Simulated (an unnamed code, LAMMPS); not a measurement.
## Amorphous polyfuran (as short chains C26O6H18) at 500 K (150 atoms): cheaper and dearer calculations compared

One fixed geometry of amorphous polyfuran (as short chains C26O6H18) at 500 K (150 atoms) is solved on a ladder of settings. A setting counts as converged where the r.m.s. difference of forces stays under 1 % of the r.m.s. force.

Program: the unnamed code. Level of theory: Kohn-Sham DFT, PBE+D3(BJ), PAW (set soft_2), plane waves. Results are calculated unless marked as measured.

### Step 1. Starting point

The cell holds 150 atoms: 78 C, 18 O and 54 H. Its edges and angles: a = 12.200 Å, b = 12.200 Å, c = 12.200 Å, α = 90.0°, β = 90.0°, γ = 90.0°. 3 polyfuran chains of 6 units with methyl end groups placed at random, at 1.17 g/cm³; overlaps pushed apart, then 20 ps at 800 K with MMFF94 bonds, angles, torsions, charges and radii (Halgren, J. Comput. Chem. 17, 490 (1996)) in harmonic and 12-6 forms. Snapshot after 30 ps at 500 K and fixed volume.

Limits known from the start: The network of contacts between molecules at the start is that of the classical potential that made the cell, and needn't be the one that DFT or experiment would give. The density was typed from a rule of thumb and may lie off the real one at this temperature. Only the Γ point is sampled in the main run, in a cell whose shortest periodic width is 12 Å.

### Step 2. How the cell was made

A classical potential supplies the starting structure, since it reaches far longer times than DFT.

This step: classical MD, MMFF94 bonds, angles, torsions, charges and radii (Halgren, J. Comput. Chem. 17, 490 (1996)) in harmonic and 12-6 forms; charges of ions scaled by 0.8 (LAMMPS 22 Jul 2025 - Update 4).

The input, in.lmp:

```
# amorphous polyfuran
units real
atom_style full
boundary p p p
bond_style harmonic
angle_style harmonic
dihedral_style opls
improper_style harmonic
special_bonds lj 0 0 0.5 coul 0 0 0.75
read_data data.lmp
neigh_modify delay 0 every 1 check yes one 4000
comm_modify cutoff 12.0
timestep 0.5
thermo_style custom step time temp pe press density
thermo_modify norm yes
# push overlapping molecules apart
pair_style soft 2.6
pair_coeff * * 0.0
variable a equal ramp(1,60)
fix ad all adapt 1 pair soft a * * v_a
velocity all create 800 158348 mom yes dist gaussian
fix lim all nve/limit 0.03
fix lan all langevin 800 800 50 158349 zero yes
thermo 1000
run 3000 post no
unfix ad
pair_style lj/cut/coul/long 9.0
pair_modify mix arithmetic tail yes
pair_coeff 1 1 0.0678 3.3680   # C
pair_coeff 2 2 0.0678 3.5860   # C
pair_coeff 3 3 0.0763 2.9870   # O
pair_coeff 4 4 0.0216 2.5400   # H
kspace_style pppm 1.0e-4
thermo 100
# [... 16 lines left out ...]
compute msd all msd com yes
thermo 7500
fix md all nvt temp 500 500 100
run 30000 post no
print "== T500: mean square displacement over the hold $(c_msd[4]:%.2f) A^2"
unfix md
uncompute msd
write_dump all custom T500.dump id type xs ys zs modify sort id
```

Run with:

```
> lmp -in in.lmp -log none -nocite
```

Numbers of over 12 decimals in the logs are rounded to 6 here.

What it wrote:

```text
LAMMPS (22 Jul 2025 - Update 4)
Reading data file ...
  orthogonal box = (0 0 0) to (12.1995 12.1995 12.1995)
  150 atoms
  orthogonal box = (0 0 0) to (12.1995 12.1995 12.1995)
  165 bonds
  270 angles
  348 dihedrals
  72 impropers
   Step          Time           Temp          PotEng         Press         Density
         0   0              800            0.4757034     -865.16997      1.17
      1000   500            612.51232      2.4304085      25083.364      1.17
      2000   1000           702.81917      2.5239554      12279.686      1.17
      3000   1500           711.8354       2.5375686      18702.879      1.17
3000 steps with 150 atoms
PPPM initialization ...
  G vector (1/distance) = 0.25985444
  grid = 5 5 5
  estimated relative force accuracy = 2.9102558e-05
   Step          Time           Temp          PotEng         Press         Density
      3000   1500           711.8354       2.981728       25391.835      1.17
      3100   1550           711.8354       0.36415953     11325.678      1.17
      3200   1600           711.8354       0.16749615     7027.6562      1.17
      3300   1650           711.8354       0.14460302     6876.4403      1.17
300 steps with 150 atoms
Minimization stats:
  Stopping criterion = max iterations
  Energy initial, next-to-last, final =
      2.98172798042777  0.144606029526596  0.144603015624214
  Force two-norm initial, final = 744.68667 4.2924646
  Iterations, force evaluations = 300 600
   Step          Time           Temp          PotEng         Press         Density
         0   0              800            0.14460302     7862.3146      1.17
      1000   500            756.7219       2.1442431      3283.9678      1.17
      2000   1000           668.10526      1.8793725      1319.3302      1.17
2000 steps with 150 atoms
   Step          Time           Temp          PotEng         Press         Density
      2000   1000           668.10526      1.8793725      1319.3302      1.17
[... 5 lines left out ...]
20000 steps with 150 atoms
   Step          Time           Temp          PotEng         Press         Density
[... 4 lines left out ...]
20000 steps with 150 atoms
   Step          Time           Temp          PotEng         Press         Density
[... 2 lines left out ...]
     52500   51500          488.67952      1.4483932      4600.4132      1.17
     60000   59000          508.05272      1.4851596      2755.8238      1.17
     67500   66500          523.23643      1.5032289     -5.5842631      1.17
     72000   71000          480.6388       1.4989161     -774.36027      1.17
30000 steps with 150 atoms
== T500: mean square displacement over the hold 9.09 A^2
```

The input also reads data.lmp (atoms, bonds and types; not printed here).

### Step 3. Plane-wave single point

This run is the reference for what follows, at a cutoff of 420 eV.

The input, input.yaml:

```yaml
crystal:
  lattice:
    - [12.1995, 0.0, 0.0]
    - [0.0, 12.1995, 0.0]
    - [0.0, 0.0, 12.1995]
  atoms:
    - { symbol: C, position: [0.76184, 0.42995, 0.04597] }
    - { symbol: C, position: [0.6558, 0.3806, 0.01081] }
    - { symbol: C, position: [0.61447, 0.27535, 0.999] }
    - { symbol: C, position: [0.51399, 0.30104, 0.94404] }
    - { symbol: C, position: [0.49354, 0.4108, 0.9409] }
    - { symbol: O, position: [0.57735, 0.45687, 0.99367] }
    - { symbol: C, position: [0.40166, 0.47201, 0.90411] }
    - { symbol: C, position: [0.37641, 0.57588, 0.94344] }
    - { symbol: C, position: [0.2665, 0.59231, 0.90922] }
    - { symbol: C, position: [0.23604, 0.51473, 0.83811] }
    - { symbol: O, position: [0.3217, 0.44368, 0.83592] }
    - { symbol: C, position: [0.12316, 0.49452, 0.79202] }
    - { symbol: C, position: [0.07596, 0.40688, 0.74436] }
    - { symbol: C, position: [0.96317, 0.42798, 0.73278] }
    - { symbol: C, position: [0.94096, 0.5301, 0.76625] }
    - { symbol: O, position: [0.04507, 0.57174, 0.7984] }
    - { symbol: C, position: [0.84223, 0.5933, 0.76911] }
    - { symbol: C, position: [0.73846, 0.54892, 0.77427] }
    - { symbol: C, position: [0.6714, 0.63952, 0.77622] }
    - { symbol: C, position: [0.72589, 0.73675, 0.76179] }
    - { symbol: O, position: [0.83317, 0.70642, 0.76165] }
    - { symbol: C, position: [0.68754, 0.84223, 0.77351] }
    - { symbol: C, position: [0.66742, 0.90694, 0.86477] }
    - { symbol: C, position: [0.62981, 0.01065, 0.8216] }
    - { symbol: C, position: [0.64408, 0.00231, 0.71101] }
    - { symbol: O, position: [0.68017, 0.90412, 0.67438] }
    - { symbol: C, position: [0.61601, 0.08295, 0.63034] }
    - { symbol: C, position: [0.57074, 0.18551, 0.63663] }
    - { symbol: C, position: [0.56436, 0.22682, 0.53068] }
    - { symbol: C, position: [0.59917, 0.13994, 0.46478] }
    - { symbol: O, position: [0.61321, 0.04902, 0.52618] }
    - { symbol: C, position: [0.60651, 0.11552, 0.35129] }
    [... 112 atom lines left out ...]
    - { symbol: H, position: [0.02642, 0.48244, 0.53637] }
    - { symbol: H, position: [0.83925, 0.82848, 0.49745] }
    - { symbol: H, position: [0.62236, 0.76622, 0.44172] }
    - { symbol: H, position: [0.60448, 0.47079, 0.43763] }
    - { symbol: H, position: [0.60044, 0.48542, 0.58764] }
    - { symbol: H, position: [0.51974, 0.5724, 0.51293] }
kpoints:
  mp_grid: { grid: [1, 1, 1] }
hamiltonian:
  xc: pbe
  dispersion: d3bj
scf:
  occupations: { method: fixed }
output:
  forces: true
  stress: true
  populations: true
  dos:
    method: { smearing: { sigma: 0.1 } }
    de: 0.1
    projected: { site_lists: { C: [C], H: [H], O: [O] } }
  eigenvalues: true
  write_density: true
  write_potential: true
  volumetric_format: npy
  elf: true
```

Run with:

```
> dft run input.yaml --threads 4 --pin off --max-ram 8192MiB --backend cpu --events-out ev --progress --plain --runs-dir out
```

What it wrote:

```text
Engine: dft, aarch64-unknown-linux-gnu
Pseudopotentials: kind: paw
Pseudopotential: C, paw, valence charge 4, recommended cutoff 420 eV (normal), C.paw
Pseudopotential: O, paw, valence charge 6, recommended cutoff 420 eV (normal), O.paw
Pseudopotential: H, paw, valence charge 1, recommended cutoff 420 eV (normal), H.paw
[... 5 lines on functional and potentials left out ...]
Crystal: 150 atoms, lattice volume = 1815.625 Å³
Basis set: ecut = 420 eV, 35513 PW (Γ), exchange–correlation on 180×180×180 points (8 copies of the dense FFT grid, shifted against one another)
Bands: 387, of which v1, the nominal top of the filled ones, is band 237 counted from 1 (236 counted from 0)
Symmetry: 1 space group operations
Space group: P1 (ITA 1), of the structure as read, at distance tolerance 1.2e-4 Å
k-points: 1
[... 7 lines on functional and potentials left out ...]
Initial density: superposition of atomic densities (neutral atoms: chi_scale 0, normalization atom), corrected by the library's trained network
Initial wavefunctions: pseudopotential atomic-orbital guess
Functional: x = pbe(κ = 0.804, μ = 0.219515), c = pbe(β = 0.066725)
SCF iter   1: F=—  HF=-30619.123073 eV  |F-HF|=—  |Δ(HF+E_count)|=         —  Δρ=1.08e-2  dr2=2.01e0  ethr=1.77e-3  ⟨swp⟩=5.0  Hψ=1354  notcnv=0  defer=148
preconditioner: auto → Resta (q_TF=auto, 2.181 Å⁻¹)  ε∞=2.6  [insulator: Δε(μ)=1.693 eV  Ē_g=14.518 eV  n_scr=304 (ndim 8)  ℏωp=18.2 eV  f_vac=0.269  ε∞_Penn≈2.6]
SCF iter   2: F=—  HF=-30618.722479 eV  |F-HF|=—  |Δ(HF+E_count)|=   4.01e-1  Δρ=4.69e-3  dr2=2.91e-1  ethr=4.24e-4  ⟨swp⟩=2.0  Hψ=681  notcnv=0  defer=148
SCF iter   3: F=—  HF=-30618.697173 eV  |F-HF|=—  |Δ(HF+E_count)|=   2.53e-2  Δρ=2.01e-3  dr2=6.76e-2  ethr=6.14e-5  ⟨swp⟩=2.0  Hψ=485  notcnv=0  defer=148
SCF iter   4: F=—  HF=-30618.707265 eV  |F-HF|=—  |Δ(HF+E_count)|=   1.01e-2  Δρ=9.86e-4  dr2=2.13e-2  ethr=1.43e-5  ⟨swp⟩=2.0  Hψ=468  notcnv=0  defer=148
SCF iter   5: F=—  HF=-30618.707835 eV  |F-HF|=—  |Δ(HF+E_count)|=   5.70e-4  Δρ=3.13e-4  dr2=2.64e-3  ethr=4.49e-6  ⟨swp⟩=2.0  Hψ=468  notcnv=0  defer=148
SCF iter   6: F=—  HF=-30618.707832 eV  |F-HF|=—  |Δ(HF+E_count)|=   3.15e-6  Δρ=8.31e-5  dr2=2.00e-4  ethr=5.57e-7  ⟨swp⟩=2.0  Hψ=467  notcnv=0  defer=148
SCF iter   7: F=—  HF=-30618.707807 eV  |F-HF|=—  |Δ(HF+E_count)|=   2.47e-5  Δρ=4.07e-5  dr2=3.64e-5  ethr=4.21e-8  ⟨swp⟩=2.0  Hψ=472  notcnv=0  defer=142
SCF iter   8: F=—  HF=-30618.710828 eV  |F-HF|=—  |Δ(HF+E_count)|=   3.02e-3  Δρ=1.38e-5  dr2=3.93e-6  ethr=7.68e-9  ⟨swp⟩=2.0  Hψ=613  notcnv=0  defer=141
SCF iter   9: F=—  HF=-30618.710827 eV  |F-HF|=—  |Δ(HF+E_count)|=   9.53e-7  Δρ=6.23e-6  dr2=7.85e-7  ethr=8.29e-10  ⟨swp⟩=2.0  Hψ=481  notcnv=0  defer=141
SCF iter  10: F=—  HF=-30618.710827 eV  |F-HF|=—  |Δ(HF+E_count)|=   1.39e-7  Δρ=2.47e-6  dr2=1.41e-7  ethr=1.66e-10  ⟨swp⟩=2.0  Hψ=476  notcnv=0  defer=141
SCF iter  11: F=-30618.710827 eV  HF=-30618.710827 eV  |F-HF|=1.23e-8  |Δ(HF+E_count)|=   1.03e-8  Δρ=1.00e-6  dr2=2.17e-8  ethr=2.11e-11  ⟨swp⟩=24.0  Hψ=3680  notcnv=0
SCF 1 converged in 11 iterations: F = -30618.710827 eV  dr2 = 2.17e-8
  greatest PAW one-centre occupation: 0.872 electrons in one spin orbital (limit 2), on the O atom at site 30 (counted from 0), in its partial waves of l = 0
WARN: The input density's exchange-correlation potential varies sharply where the density is thin. Do not read a vacuum level from v_tot or v_xc, or from such a field of the output density. On a cell that repeats whose density bears no net charge and no dipole along the vacuum's axis use v_es (v_loc + v_h of the components); [...]
SCF converged after 11 iterations
Free energy (F): -30618.710827 eV
Harris-Foulkes:  -30618.710827 eV  (|F-HF|=1.23e-8)
Internal energy: -30618.710827 eV  (E = F + TS)
E sigma→0 (E₀):  -30618.710827 eV
Fermi energy:    1.359882 eV
--- Per-component energies (eV) ---
  E_band       = -3747.483685
  E_kinetic    = 10998.520944
  E_local      = -39944.735096  (includes V_loc(G=0)·N_el)
  E_nonlocal   = 3096.851364
  E_hartree    = 15119.710627
  E_xc         = -5529.836601
  E_vxc        = -6916.941485  (∫ρ·V_xc dr)
  E_paw        = -10632.291724  (= ΣΔE_a)
  E_vpaw       = -1220.576924  (= ΣTr[D̂ρ^β])
  E_aug_tail   = -0.027855  (compensation charges beyond the density's cutoff)
  E_ewald      = -3717.625176
  E_disp       = -9.277310  (pairwise vdW)
  E_smearing   = -0.000000  (= −TS)
  E_closure    = 0.000000  (closes the sum)
  Σ components = -30618.710827   (vs F -30618.710827, Δ=0.00e0)
--- Forces (eV/Å), atoms counted from 1 ---
  atom   1  C      2.11962755    -0.52077016     2.59179169
  atom   2  C      1.43093011    -0.26799997     2.13308138
  atom   3  C     -0.56844357     3.64308115    -1.26236393
  atom   4  C     -1.82074033    -3.76760740     0.06875513
  atom   5  C     -0.87899727    -2.31510807    -0.66966907
  atom   6  O      1.18147604     2.41500974    -0.98717120
  atom   7  C      0.44319745     3.02279842     0.96035185
  atom   8  C     -0.55769317    -1.03604325     0.41707415
  atom   9  C     -0.48267149     3.42750366     1.88367789
  atom  10  C     -1.81451121    -0.14727682    -0.32445449
  atom  11  O     -0.46432688    -3.88961478    -2.28704730
  atom  12  C      1.83902137     0.17870734    -0.08166260
  atom  13  C      0.56701139    -2.05969088     0.11530877
  atom  14  C      0.38868668    -1.65268121    -0.33212353
[...]
atom 149  H      0.67881203     0.65257562    -1.20812998
  atom 150  H      0.01303608     0.21869066    -0.71443100
  max |Σ_I F_I| component: 6.46e-5 eV/Å
--- Stress (GPa, compression-positive) ---
        2.485303      -0.362997       0.009009
       -0.362997       3.296149       1.450006
        0.009009       1.450005       0.413411
  P = ⅓ Tr σ = 2.0650 GPa (20.650 kbar)
--- Band table (eV) ---
  k-point 0: bands = ["-23.3560", "-23.2247", "-23.1710", "-23.1051", [... 371 levels ...], "10.5303", "10.5492", "10.5881", "10.6090", "10.6399", "10.6723", "10.6895", "10.7127", "10.7509", "10.8122", "10.8868", "10.9260"]
--- Löwdin populations: 150 sites ---
  site symbol       q [e]
     0      C      4.4333
     1      C      3.7712
     2      C      4.2073
[...]
149      H      0.7890
  spilling = 0.012562 (of n_electrons = 474.000000)
```

Wall time 27 s (4 threads of Arm Neoverse V2, shared host); peak memory 2.3 GiB.

Reading the cycles: dr2 is the Hartree energy of the density residual (eV), the measure of convergence; HF is the Harris–Foulkes estimate of the energy, which meets the free energy F at convergence.

The program notes that the exchange-correlation potential is rough where the density is thin.

The run gave:

- free energy: -30618.7108 eV
- free energy per atom: -204.1247 eV/atom
- SCF cycles: 11
- pressure: 2.065 GPa
- r.m.s. force component: 1.299 eV/Å
- longest force: 4.65 eV/Å
- Fermi energy: 1.36 eV
- gap (highest filled to lowest empty level): 1.62 eV
- spilling of the projection: 0.01256

The r.m.s. force component of 1.3 eV/Å and the pressure of 2.1 GPa set the scale for the differences below.

(Part 1 of 4 ends here.)

[Logs are printed without paths, hosts, clocks, repeated set-up lines and the standing remarks that a program may print on its own settings, such as how far it seeks lower states.]

[Hosts, paths, dates, database ids (printed as entryN), source tags and the programs' standing remarks are cut or masked in the printed files.]

[The MMFF94 radii named for the starting cell were scaled by 0.96; in molecules described by MMFF94, hydrogen bound to N, O or S took a small fixed 12-6 site in their place.]
